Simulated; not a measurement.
**A failed many-body run on CrPbO4 (Crocoite)**

What is wrong with this input for CrPbO4 (Crocoite)?

Calculated with an electronic-structure code; G0W0 on LDA, plane waves, PAW.

## 1. The starting structure

It takes space group P2_1/c (No. 14, monoclinic). Conventional cell: a = 6.790 Å, b = 7.430 Å, c = 8.718 Å, α = 90.00°, β = 127.10°, γ = 90.00°. Cr has 4 O at 1.63 to 1.66 Å nearest. Nearest to Pb lie 6 O at 2.46 to 2.73 Å. Nearest to O lie 1 Cr at 1.66 Å and 2 Pb at 2.46 to 2.54 Å. Nearest to O lie 1 Cr at 1.64 Å and 1 Pb at 2.47 Å. O has 1 Cr at 1.64 Å and 1 Pb at 2.53 Å nearest. Nearest to O lie 1 Cr at 1.63 Å and 2 Pb at 2.56 to 2.73 Å. Farther neighbours and most contacts between anions are not listed.

Geometry: measured cell, ions relaxed with LDA. The runs that relaxed it are not among those shown. Spin-orbit coupling is left out unless a step names it. The default PAW set here is soft_2. Its files were made with PBE.

## 2. First try

Contents of input.yaml:

```yaml
crystal:
  lattice:
    - [6.79, 0.0, 0.0]
    - [0.0, 7.43, 0.0]
    - [-5.2586571924, 0.0, 6.9533725059]
  atoms:
    - { symbol: Cr, position: [0.6827455781, 0.1648256637, 0.7987421291] }
    - { symbol: Cr, position: [0.3172544219, 0.6648256637, 0.7012578709] }
    - { symbol: Cr, position: [0.3172544219, 0.8351743363, 0.2012578709] }
    - { symbol: Cr, position: [0.6827455781, 0.3351743363, 0.2987421291] }
    - { symbol: Pb, position: [0.1871410961, 0.1341125341, 0.7842370291] }
    - { symbol: Pb, position: [0.8128589039, 0.6341125341, 0.7157629709] }
    - { symbol: Pb, position: [0.8128589039, 0.8658874659, 0.2157629709] }
    - { symbol: Pb, position: [0.1871410961, 0.3658874659, 0.2842370291] }
    - { symbol: O, position: [0.6494316439, 0.0945511798, 0.9623487129] }
    - { symbol: O, position: [0.3505683561, 0.5945511798, 0.5376512871] }
    - { symbol: O, position: [0.3505683561, 0.9054488202, 0.0376512871] }
    - { symbol: O, position: [0.6494316439, 0.4054488202, 0.4623487129] }
    - { symbol: O, position: [0.8549356126, 0.3467126587, 0.8754310506] }
    - { symbol: O, position: [0.1450643874, 0.8467126587, 0.6245689494] }
    - { symbol: O, position: [0.1450643874, 0.6532873413, 0.1245689494] }
    - { symbol: O, position: [0.8549356126, 0.1532873413, 0.3754310506] }
    - { symbol: O, position: [0.1828208078, 0.5129152685, 0.7454805302] }
    - { symbol: O, position: [0.8171791922, 1.0129152685, 0.7545194698] }
    - { symbol: O, position: [0.8171791922, 0.4870847315, 0.2545194698] }
    - { symbol: O, position: [0.1828208078, -0.0129152685, 0.2454805302] }
    - { symbol: O, position: [0.4038137271, 0.2105375638, 0.6106746281] }
    - { symbol: O, position: [0.5961862729, 0.7105375638, 0.8893253719] }
    - { symbol: O, position: [0.5961862729, 0.7894624362, 0.3893253719] }
    - { symbol: O, position: [0.4038137271, 0.2894624362, 0.1106746281] }
kpoints:
  mp_grid: { grid: [2, 2, 2] }
hamiltonian:
  xc: lda
scf:
  occupations: { method: fixed }
gw:
  n_empty_bands: 569
  ecut_chi: 10
  qp_bands: [v4, c4]
  qp_kpoints: band_edges
  screening: { model: contour_deformation }
```

The run is started by

```bash
$ dft run input.yaml --threads 24 --pin off --max-ram 82944MiB --backend cuda --events-out ev --progress --plain --runs-dir out --devices 1 --max-vram 78GiB
```

Numbers of over 12 decimals in the logs are rounded to 6 here.

What it wrote:

```text
GPUs: using 1 of 1 available (devices: 1).
Engine: dft, aarch64-unknown-linux-gnu
Pseudopotentials: kind: paw
Pseudopotential: Cr, paw, valence charge 14, recommended cutoff 420 eV (normal), Cr.paw
Pseudopotential: Pb, paw, valence charge 14, recommended cutoff 420 eV (normal), Pb.paw
Pseudopotential: O, paw, valence charge 6, recommended cutoff 420 eV (normal), O.paw
Functional definition: SPW92
  exchange = slater_x
  correlation = pw_c
[...]
Crystal: 24 atoms, lattice volume = 350.796 Å³
Basis set: ecut = 420 eV, 6843 PW (Γ)
Bands: 128, of which v1, the nominal top of the filled ones, is band 104 counted from 1 (103 counted from 0)
Symmetry: 4 space group operations
Space group: P21/c (ITA 14), of the structure as read, at distance tolerance 7.1e-5 Å
k-points: 8
Non-local potential: Cr, projectors of the file, l = 0: 3, l = 1: 2, l = 2: 3, l = 3: 1
Non-local potential: Pb, projectors of the file, l = 0: 2, l = 1: 2, l = 2: 2, l = 3: 2
Non-local potential: O, projectors of the file, l = 0: 2, l = 1: 2, l = 2: 1
PAW form: soft (Blöchl's): semilocal exchange-correlation on the pseudo side does not see the compensation charge
PAW frozen core: Cr, regenerated for the run's functional, and the local potential with it (the file was generated under x = pbe(κ = 0.804, μ = 0.219515), c = pbe(β = 0.066725))
PAW frozen core: Pb, regenerated for the run's functional, and the local potential with it (the file was generated under x = pbe(κ = 0.804, μ = 0.219515), c = pbe(β = 0.066725))
PAW frozen core: O, regenerated for the run's functional, and the local potential with it (the file was generated under x = pbe(κ = 0.804, μ = 0.219515), c = pbe(β = 0.066725))
PAW one-centre angular grid: Cr, 590 points (default); XC on 64 Gauss nodes
PAW one-centre angular grid: Pb, 590 points (default); XC on 64 Gauss nodes
PAW one-centre angular grid: O, 110 points (default); XC on 64 Gauss nodes
Initial density: superposition of atomic densities (neutral atoms: chi_scale 0, normalization atom), corrected by the library's trained network
Initial wavefunctions: pseudopotential atomic-orbital guess
[...]
Functional: x = slater, c = lda
SCF iter   1: F=—  HF=-68584.890297 eV  |F-HF|=—  |Δ(HF+E_count)|=         —  Δρ=1.95e-2  dr2=1.33e0  ethr=1.77e-3  ⟨swp⟩=5.0  Hψ=3590  notcnv=0  defer=167
preconditioner: auto → Resta (q_TF=auto, 2.501 Å⁻¹)  ε∞=5.9  [insulator: Δε(μ)=1.662 eV  Ē_g=11.895 eV  n_scr=90 (ndim 8)  ℏωp=26.3 eV  f_vac=0.081  ε∞_Penn≈5.9]
SCF iter   2: F=—  HF=-68584.942695 eV  |F-HF|=—  |Δ(HF+E_count)|=   5.24e-2  Δρ=2.66e-2  dr2=2.58e0  ethr=6.39e-4  ⟨swp⟩=2.0  Hψ=1601  notcnv=0  defer=131
SCF iter   3: F=—  HF=-68584.675790 eV  |F-HF|=—  |Δ(HF+E_count)|=   2.67e-1  Δρ=5.04e-3  dr2=7.38e-2  ethr=6.39e-4  ⟨swp⟩=2.0  Hψ=1355  notcnv=0  defer=130
SCF iter   4: F=—  HF=-68584.659543 eV  |F-HF|=—  |Δ(HF+E_count)|=   1.62e-2  Δρ=1.39e-3  dr2=4.76e-3  ethr=3.55e-5  ⟨swp⟩=2.0  Hψ=1299  notcnv=0  defer=172
SCF iter   5: F=—  HF=-68584.659103 eV  |F-HF|=—  |Δ(HF+E_count)|=   4.39e-4  Δρ=9.99e-4  dr2=3.52e-3  ethr=2.29e-6  ⟨swp⟩=2.0  Hψ=1579  notcnv=0  defer=176
SCF iter   6: F=—  HF=-68584.658605 eV  |F-HF|=—  |Δ(HF+E_count)|=   4.98e-4  Δρ=2.24e-4  dr2=1.62e-4  ethr=1.69e-6  ⟨swp⟩=2.0  Hψ=1275  notcnv=0  defer=159
[...]
SCF iter  10: F=—  HF=-68584.658620 eV  |F-HF|=—  |Δ(HF+E_count)|=   3.55e-7  Δρ=1.15e-5  dr2=6.18e-7  ethr=1.38e-9  ⟨swp⟩=2.0  Hψ=1312  notcnv=0  defer=128
SCF iter  11: F=—  HF=-68584.658620 eV  |F-HF|=—  |Δ(HF+E_count)|=   1.04e-7  Δρ=1.46e-5  dr2=7.58e-7  ethr=2.97e-10  ⟨swp⟩=2.0  Hψ=1528  notcnv=0  defer=128
SCF iter  12: F=-68584.658620 eV  HF=-68584.658620 eV  |F-HF|=1.14e-8  |Δ(HF+E_count)|=   9.85e-8  Δρ=2.81e-6  dr2=3.42e-8  ethr=4.81e-11  ⟨swp⟩=7.8  Hψ=4155  notcnv=0
SCF 1 converged in 12 iterations: F = -68584.658620 eV  dr2 = 3.42e-8
[...]
NSCF: frozen V_eff on 8 k-points
[...]
SCF converged after 12 iterations
[...]
1   101      4.8091   -25.0281     3.7139   -20.6506  0.7770     4.1343     4.1456  root
     1   102      4.8091   -25.0281     3.7139   -20.6506  0.7770     4.1343     4.1456  root
     1   103      4.9616   -25.0849     3.6459   -20.7834  0.7794     4.2955     4.3060  root
     1   104      4.9616   -25.0849     3.6459   -20.7834  0.7794     4.2955     4.3060  root
     1   105      7.9401   -18.7589    -4.4514   -25.6465  0.7695    10.5855    10.3763  root ?
     1   106      7.9401   -18.7589    -4.4514   -25.6465  0.7695    10.5855    10.3763  root ?
     1   107      8.1604   -19.0858    -4.4873   -25.9190  0.7648    10.7255    10.5064  root ?
     1   108      8.1604   -19.0858    -4.4873   -25.9190  0.7648    10.7255    10.5064  root ?
     2   101      4.9017   -25.3964     3.8718   -20.7307  0.7760     4.0911     4.1078  root
     2   102      4.9017   -25.3964     3.8718   -20.7307  0.7760     4.0911     4.1078  root
     2   103      5.1113   -24.1985     2.9800   -21.0054  0.7908     4.8974     4.8983  root
     2   104      5.1113   -24.1985     2.9800   -21.0054  0.7908     4.8974     4.8983  root
     2   105      7.9501   -18.7470    -4.3319   -25.4501  0.7708    10.5153    10.3212  root ?
     2   106      7.9501   -18.7470    -4.3319   -25.4501  0.7708    10.5153    10.3212  root ?
     2   107      8.0233   -18.8308    -4.4151   -25.6557  0.7698    10.6400    10.4332  root ?
     2   108      8.0233   -18.8308    -4.4151   -25.6557  0.7698    10.6400    10.4332  root ?
     3   101      4.9045   -24.5524     3.4759   -20.5170  0.7817     4.3377     4.3450  root
     3   102      4.9045   -24.5524     3.4759   -20.5170  0.7817     4.3377     4.3450  root
     3   103      4.9421   -25.3187     3.7890   -20.7871  0.7782     4.1855     4.1996  root
     3   104      4.9421   -25.3187     3.7890   -20.7871  0.7782     4.1855     4.1996  root
     3   105      7.9847   -18.8056    -4.4503   -25.6640  0.7686    10.6000    10.3928  root ?
     3   106      7.9847   -18.8056    -4.4503   -25.6640  0.7686    10.6000    10.3928  root ?
     3   107      8.0770   -18.9534    -4.4596   -25.8027  0.7674    10.6850    10.4666  root ?
     3   108      8.0770   -18.9534    -4.4596   -25.8027  0.7674    10.6850    10.4666  root ?
     4   101      4.8201   -25.4225     3.9027   -20.7267  0.7767     4.0105     4.0270  root
     4   102      4.9338   -24.5153     3.3091   -20.7587  0.7858     4.4820     4.4864  root
[...]
4   105      7.3084   -17.8693    -4.1499   -24.6710  0.7831    10.1282     9.9602  root ?
     4   106      7.7816   -17.9998    -4.4224   -24.9599  0.7749    10.5322    10.3193  root ?
[...]
6   104      5.2775   -24.3415     3.0472   -20.9754  0.7939     4.9567     4.9586  root
[...]
6   108      7.8966   -18.2937    -4.4298   -25.2126  0.7724    10.6024    10.3856  root ?
     7   101      4.8554   -24.9917     3.6105   -20.7614  0.7795     4.2262     4.2356  root
     7   102      4.8554   -24.9917     3.6105   -20.7614  0.7795     4.2262     4.2356  root
     7   103      5.4068   -23.8447     2.8366   -20.8023  0.7968     5.2002     5.2010  root
     7   104      5.4068   -23.8447     2.8366   -20.8023  0.7968     5.2002     5.2010  root
     7   105      7.7146   -18.3605    -4.3431   -25.2418  0.7751    10.4599    10.2529  root ?
     7   106      7.7146   -18.3605    -4.3431   -25.2418  0.7751    10.4599    10.2529  root ?
     7   107      7.7648   -18.3111    -4.3090   -25.1081  0.7752    10.4516    10.2527  root ?
     7   108      7.7648   -18.3111    -4.3090   -25.1081  0.7752    10.4516    10.2527  root ?
```

Wall time 8.6 s (1 × NVIDIA GB200 (shared by 2 runs) with 24 threads of Arm Neoverse V2, shared host); peak memory 2.5 GiB; 30 s of CPU time.

**What went wrong?**

The run ended normally, though the input holds a fault or crude settings.

The fault: screening cutoff of 10 eV. Nearly all local fields and short-range correlation are left out.

It printed a gap of 4.60 eV, which is an artefact of the settings.

## 3. A better input

G0W0 replaces the xc potential by the self-energy, built once from these orbitals. Only a window of levels is corrected, while the sums run over the empty bands that the input names.

input.yaml, as its differences from that of step 2:

```diff
@@ -37,4 +37,4 @@
 gw:
-  n_empty_bands: 569
-  ecut_chi: 10
+  n_empty_bands: 427
+  ecut_chi: 66
   qp_bands: [v4, c4]
```

What it wrote:

```text
GPUs: using 1 of 1 available (devices: 1).
[...]
Crystal: 24 atoms, lattice volume = 350.796 Å³
Basis set: ecut = 420 eV, 6843 PW (Γ)
Bands: 128, of which v1, the nominal top of the filled ones, is band 104 counted from 1 (103 counted from 0)
[... 1 set-up line as in the run before ...]
[...]
k-points: 8
[...]
SCF iter   1: F=—  HF=-68584.890297 eV  |F-HF|=—  |Δ(HF+E_count)|=         —  Δρ=1.95e-2  dr2=1.33e0  ethr=1.77e-3  ⟨swp⟩=5.0  Hψ=3590  notcnv=0  defer=167
[...]
SCF iter   6: F=—  HF=-68584.658605 eV  |F-HF|=—  |Δ(HF+E_count)|=   4.98e-4  Δρ=2.24e-4  dr2=1.62e-4  ethr=1.69e-6  ⟨swp⟩=2.0  Hψ=1275  notcnv=0  defer=159
[...]
SCF iter  10: F=—  HF=-68584.658620 eV  |F-HF|=—  |Δ(HF+E_count)|=   3.55e-7  Δρ=1.15e-5  dr2=6.18e-7  ethr=1.38e-9  ⟨swp⟩=2.0  Hψ=1312  notcnv=0  defer=128
[...]
2   104      5.1113   -24.1985     3.3267   -21.0054  0.7267     5.2446     5.2449  root
     2   105      7.9501   -18.7470    -4.9224   -25.4501  0.7071     9.9576     9.7307  root ?
     2   106      7.9501   -18.7470    -4.9224   -25.4501  0.7071     9.9576     9.7307  root ?
     2   107      8.0233   -18.8308    -4.8928   -25.6557  0.7061    10.0481     9.9554  root ?
     2   108      8.0233   -18.8308    -4.8928   -25.6557  0.7061    10.0481     9.9554  root ?
[...]
7   101      4.8554   -24.9917     4.2339   -20.7614  0.7096     4.8590     4.8590  root
     7   102      4.8554   -24.9917     4.2339   -20.7614  0.7096     4.8590     4.8590  root
     7   103      5.4068   -23.8447     3.1622   -20.8023  0.7348     5.5264     5.5266  root
     7   104      5.4068   -23.8447     3.1622   -20.8023  0.7348     5.5264     5.5266  root
     7   105      7.7146   -18.3605    -4.9516   -25.2418  0.7132     9.7303     9.6444  root ?
     7   106      7.7146   -18.3605    -4.9516   -25.2418  0.7132     9.7303     9.6444  root ?
     7   107      7.7648   -18.3111    -4.8881   -25.1081  0.7132     9.7673     9.6737  root ?
     7   108      7.7648   -18.3111    -4.8881   -25.1081  0.7132     9.7673     9.6737  root ?
[key lines of the parts left out:]
SCF converged after 12 iterations
```

Run time: 7 s. Hardware: 1 × NVIDIA GB200 (shared by 2 runs) with 24 threads; peak memory 2.3 GiB.

Numbers from this step:

```
bands summed                                 : 531
RPA ε∞ on this mesh (eigenvalues)            : 4.651, 4.981, 6.693
plane waves in the screening matrix          : 431
q-points in the mesh                         : 8
G0W0 gap on the mesh                         : 3.560 eV
k of the valence top                         : -0.5, 0, -0.5
k of the conduction bottom                   : -0.5, 0, 0
starting gap on the mesh                     : 1.794 eV
Z at the valence top                         : 0.7376
Z at the conduction bottom                   : 0.7236
least direct G0W0 gap on the computed points : 3.638 eV
```

The gap on the mesh goes from 1.79 eV to 3.56 eV, a correction of +1.77 eV. The program marks an edge row as in doubt. Between the two edge states, bare exchange in place of the xc potential would open the gap by 9.71 eV, and correlation takes back 7.94 eV.

## 4. Summary of results

```json
{"first try": "converged after 8.6 s", "better run": "G0W0 gap on the mesh 3.56 eV (2×2×2 mesh, 427 empty bands, screening to 66 eV)"}
```

The second run differs in: empty bands and screening cutoff (eV). Bands and cutoff are finite, so the gap is not at the basis limit. The miss can reach some tenths of an eV and take either sign; the mesh is an error of its own. The 2×2×2 mesh is coarse for this cell (its supercell is 14 Å along the shortest edge). The RPA ε∞ on it, from the LDA start, is 4.65, 4.98 and 6.69; such meshes misread the long-range screening, most where the gap is narrow. The runs have no spin polarisation. For a closed low-spin shell that is the natural state; where a d or f shell is open it is a constraint, and the gap is then not the crystal's own. With d states at the gap, one-shot GW leans hard on its start. The many-body steps are scalar-relativistic: spin-orbit coupling is not in them. The program marks a band-edge row as in doubt, so the gap is less sure than its digits.

[Paths, hosts, dates, memory and timing lines, banners, echoed tables and standing remarks are left out of the program output.]

[Logs are printed without paths, hosts, clocks, repeated set-up lines and the standing remarks that a program may print on its own settings, such as how far it seeks lower states.]

[Runs of the session that timed out or met a known fault of the program may be left out.]

[Cells called generated may have been cut or substituted from an entry of the Crystallography Open Database or the Materials Project.]

[Hosts, paths, dates, database ids (printed as entryN), source tags and the programs' standing remarks are cut or masked in the printed files.]
